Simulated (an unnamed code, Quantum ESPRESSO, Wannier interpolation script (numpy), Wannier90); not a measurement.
# Berry curvature and Hall response of Fe, part 2 of 4

Wanted: a Wannier model of Fe with spin–orbit coupling, checked against the run, and its Hall response.

Quantum ESPRESSO and Wannier90; PBEsol, plane waves, spinors with spin–orbit coupling; Wannier interpolation.

So far. Step 2 (SCF on spinors): The run ends ferromagnetic, in the typed pattern.

## (7) Check of the interpolation

Level of this step: PBEsol plane-wave DFT on spinors with spin-orbit coupling, PseudoDojo norm-conserving fully relativistic potentials; Wannier interpolation (Wannier90).

Before any sum the model is held against the path.

w.win reads:

```
(the same file with)
geninterp = true
```

The run is started by

```console
$ OMP_NUM_THREADS=1 postw90.x w > geninterp.out
```

What it wrote:

```text
[excerpt: banners, tables of k-points and intermediate centres left out]
                                    SYSTEM
                                    ------
                              Lattice Vectors (Ang)
                    a_1     1.700075  -1.726236   0.000000
                    a_2     1.700075   1.726236   0.000000
                    a_3     0.000000   0.000000   3.709703
                   Unit Cell Volume:      21.77396  (Ang^3)
                        Reciprocal-Space Vectors (Ang^-1)
                    b_1     1.847914  -1.819909   0.000000
                    b_2     1.847914   1.819909  -0.000000
                    b_3    -0.000000   0.000000   1.693716
 *----------------------------------------------------------------------------*
 |   Site       Fractional Coordinate          Cartesian Coordinate (Ang)     |
 +----------------------------------------------------------------------------+
 | fe   1   0.50000   0.50000   0.50000   |    1.70008   0.00000   1.85485    |
 | fe   2   0.00000   0.00000   0.00000   |    0.00000   0.00000   0.00000    |
 *----------------------------------------------------------------------------*
 *-------------------------------- POSTW90 -----------------------------------*
 |  Number of Wannier Functions               :                36             |
 |  Number of electrons per state             :                 1             |
 |  Scissor shift applied to conduction bands :             0.000             |
 |  Number of valence bands                   :       not defined             |
 |  Fermi energy (eV)                         :             0.000             |
 |  Output verbosity (1=low, 5=high)          :                 1             |
 |  Timing Level (1=low, 5=high)              :                 1             |
[... cut ...]
 *------------------------Generic Band Interpolation--------------------------*
 |  Compute Properties at given k-points      :                 T             |
 |  Calculate band gradients                  :                 F             |
 |  Write data into a single file             :                 T             |
 *----------------------------------------------------------------------------*
 *---------------------------------- K-MESH ----------------------------------*
 +----------------------------------------------------------------------------+
 |                    Distance to Nearest-Neighbour Shells                    |
 |                    ------------------------------------                    |
 |          Shell             Distance (Ang^-1)          Multiplicity         |
 |          -----             -----------------          ------------         |
 +----------------------------------------------------------------------------+
 | The b-vectors are chosen automatically                                     |
 | SVD found small singular value, Rejecting this shell and trying the next   |
 | The following shells are used:                       1,  2,  4             |
 +----------------------------------------------------------------------------+
 |                        Shell   # Nearest-Neighbours                        |
 |                        -----   --------------------                        |
 |                          1               2                                 |
 |                          2               4                                 |
 |                          3               2                                 |
 +----------------------------------------------------------------------------+
 | Completeness relation is fully satisfied [Eq. (B1), PRB 56, 12847 (1997)]  |
 +----------------------------------------------------------------------------+
 |                  b_k Vectors (Ang^-1) and Weights (Ang^2)                  |
 |                  ----------------------------------------                  |
 |            No.         b_k(x)      b_k(y)      b_k(z)        w_b           |
 |            ---        --------------------------------     --------        |
 +----------------------------------------------------------------------------+
 |                           b_k Directions (Ang^-1)                          |
 |                           -----------------------                          |
 |            No.           x           y           z                         |
 |            ---        --------------------------------                     |
 +----------------------------------------------------------------------------+
 Reading restart information from file w.chk :
 written on   at 20:55:33 ... done
 *---------------------------------------------------------------------------*
 |                      Generic Band Interpolation routines                  |
 *---------------------------------------------------------------------------*
 |                                All done.                                  |
 *---------------------------------------------------------------------------*
 *===========================================================================*
 *===========================================================================*
 All done: postw90 exiting
```

Wannier model against the run's bands. The electronic bands at the labelled points (eV, zero at the Fermi level; # counts the bands kept):

```tsv
point	#13	#14	#15	#16	#17	#18	#19	#20
Γ	-0.40	-0.03	0.00	0.10	0.16	1.06	1.46	1.74
halfway	-1.38	-1.36	-0.91	-0.02	0.46	0.66	1.05	1.34
Y	0.49	0.52	2.51	2.51	2.51	2.51	2.79	2.82
halfway	-0.17	-0.01	0.77	1.26	2.07	2.10	2.16	2.23
C0	-1.09	-1.01	-0.79	-0.12	0.59	0.94	1.20	1.47
halfway	-0.17	-0.17	-0.02	-0.02	0.05	0.05	0.19	0.19
A0	-1.09	-1.01	-0.79	-0.12	0.59	0.94	1.20	1.47
halfway	-0.93	-0.49	-0.43	-0.34	-0.04	0.31	1.13	1.65
Z	-0.40	-0.03	0.00	0.10	0.16	1.06	1.46	1.74
halfway	-0.97	-0.63	-0.46	-0.30	0.05	0.46	1.01	1.71
B0	-0.96	-0.80	-0.76	-0.04	0.43	1.11	1.36	1.44
```

The same for DFT:

```tsv
point	#13	#14	#15	#16	#17	#18	#19	#20
Γ	-0.40	-0.03	0.00	0.10	0.16	1.06	1.46	1.74
Y	0.49	0.52	2.51	2.51	2.51	2.51	2.79	2.82
C0	-1.09	-1.02	-0.79	-0.12	0.64	0.97	1.20	1.47
A0	-1.09	-1.02	-0.79	-0.12	0.64	0.97	1.20	1.47
Z	-0.40	-0.03	0.00	0.10	0.16	1.06	1.46	1.74
B0	-0.97	-0.79	-0.76	-0.04	0.48	1.11	1.35	1.44
```

Read from the output:

| Quantity | Value |
| --- | --- |
| miss along the path near the Fermi energy, r.m.s. | 0.0122 eV |
| miss along the path near the Fermi energy, largest | 0.1371 eV |

## (8) Hall conductivity by postw90

postw90 sums the same curvature point by point at zero temperature, here on a coarse mesh as a check of size and sign.

w.win reads:

```
(the same file with)
berry = true
berry_task = ahc
berry_kmesh = 13 13 9
berry_curv_adpt_kmesh = 3
berry_curv_adpt_kmesh_thresh = 50
fermi_energy_min = 18.4722
fermi_energy_max = 20.4722
fermi_energy_step = 0.1
```

The run is started by

```console
$ OMP_NUM_THREADS=1 mpirun -n 2 postw90.x w > ahc.out
```

What it wrote:

```text
[excerpt: banners, tables of k-points and intermediate centres left out]
                                    SYSTEM
                                    ------
                              Lattice Vectors (Ang)
                    a_1     1.700075  -1.726236   0.000000
                    a_2     1.700075   1.726236   0.000000
                    a_3     0.000000   0.000000   3.709703
                   Unit Cell Volume:      21.77396  (Ang^3)
                        Reciprocal-Space Vectors (Ang^-1)
                    b_1     1.847914  -1.819909   0.000000
                    b_2     1.847914   1.819909  -0.000000
                    b_3    -0.000000   0.000000   1.693716
 *----------------------------------------------------------------------------*
 |   Site       Fractional Coordinate          Cartesian Coordinate (Ang)     |
 +----------------------------------------------------------------------------+
 | fe   1   0.50000   0.50000   0.50000   |    1.70008   0.00000   1.85485    |
 | fe   2   0.00000   0.00000   0.00000   |    0.00000   0.00000   0.00000    |
 *----------------------------------------------------------------------------*
 *-------------------------------- POSTW90 -----------------------------------*
 |  Number of Wannier Functions               :                36             |
 |  Number of electrons per state             :                 1             |
 |  Scissor shift applied to conduction bands :             0.000             |
 |  Number of valence bands                   :       not defined             |
 |  Fermi energy     :      21 steps from   18.472 to   20.472 eV             |
 |  Output verbosity (1=low, 5=high)          :                 1             |
 |  Timing Level (1=low, 5=high)              :                 1             |
[... cut ...]
 ==========    -0.0000     0.0000 -1111.7627
 Fermi energy (ev):   19.4722
  Points triggering refinement:   16( 1.05%)
 AHC (S/cm)       x          y          z
 ==========     0.0000    -0.0000 -1125.7677
 Fermi energy (ev):   19.5722
  Points triggering refinement:    4( 0.26%)
 AHC (S/cm)       x          y          z
 ==========    -0.0000     0.0000 -1055.4807
 Fermi energy (ev):   19.6722
  Points triggering refinement:   12( 0.79%)
 AHC (S/cm)       x          y          z
 ==========     0.0000     0.0000  -902.3518
 Fermi energy (ev):   19.7722
  Points triggering refinement:    0( 0.00%)
 AHC (S/cm)       x          y          z
 ==========    -0.0000     0.0000  -626.0794
 Fermi energy (ev):   19.8722
  Points triggering refinement:    8( 0.53%)
 AHC (S/cm)       x          y          z
 ==========    -0.0000     0.0000  -809.0198
 Fermi energy (ev):   19.9722
  Points triggering refinement:   10( 0.66%)
 AHC (S/cm)       x          y          z
 ==========    -0.0000     0.0000  -559.8158
 Fermi energy (ev):   20.0722
  Points triggering refinement:    8( 0.53%)
 AHC (S/cm)       x          y          z
 ==========     0.0000     0.0000  -383.6679
 Fermi energy (ev):   20.1722
  Points triggering refinement:   12( 0.79%)
 AHC (S/cm)       x          y          z
 ==========     0.0000     0.0000  -594.1403
 Fermi energy (ev):   20.2722
  Points triggering refinement:    8( 0.53%)
 AHC (S/cm)       x          y          z
 ==========     0.0000    -0.0000  -426.2300
 Fermi energy (ev):   20.3722
  Points triggering refinement:    0( 0.00%)
 AHC (S/cm)       x          y          z
 ==========     0.0000     0.0000  -285.1270
 Fermi energy (ev):   20.4722
  Points triggering refinement:    0( 0.00%)
 AHC (S/cm)       x          y          z
 ==========     0.0000     0.0000  -170.9894
 *===========================================================================*
 *===========================================================================*
 All done: postw90 exiting
```

T = 0 K, mesh [13, 13, 9]. The anomalous Hall conductivity, xy by shift of the Fermi energy, zero at the Fermi energy typed for the model:

```tsv
shift of the Fermi energy (eV)	anomalous Hall conductivity, xy (S/cm)
-1.000	-800
-0.900	-357
-0.800	-554
-0.700	-723
-0.600	-504
-0.500	-352
-0.400	53.5
-0.300	-804
-0.200	-713
-0.100	-1112
0.000	-1126
0.100	-1056
0.200	-902
0.300	-626
0.400	-809
0.500	-560
0.600	-384
0.700	-594
0.800	-426
0.900	-285
1.000	-171
```

The scan is centred on the Fermi energy typed for the model. At zero temperature and on this coarse mesh it is a rough check: at zero shift it gives (0, 0, -1126) S/cm, and the dense sum at 300 K, made further on, gives (0, 0, -1476).

[end of part 2 of 4]

[Logs and program files are shortened in this print: banners, set-up blocks, solver, clock and traceback lines can be left out without a mark of their own.]

[Logs are printed without paths, hosts, clocks, repeated set-up lines and the standing remarks that a program may print on its own settings, such as how far it seeks lower states.]

[Hosts, paths, dates, database ids (printed as entryN), source tags and the programs' standing remarks are cut or masked in the printed files.]

[Where a cell is said to come from a database of computed structures, the database is the Materials Project.]

[Lattice constants of own cells that a recipe calls measured were typed without a cited source.]

[This study's Quantum ESPRESSO runs used version 7.5.]
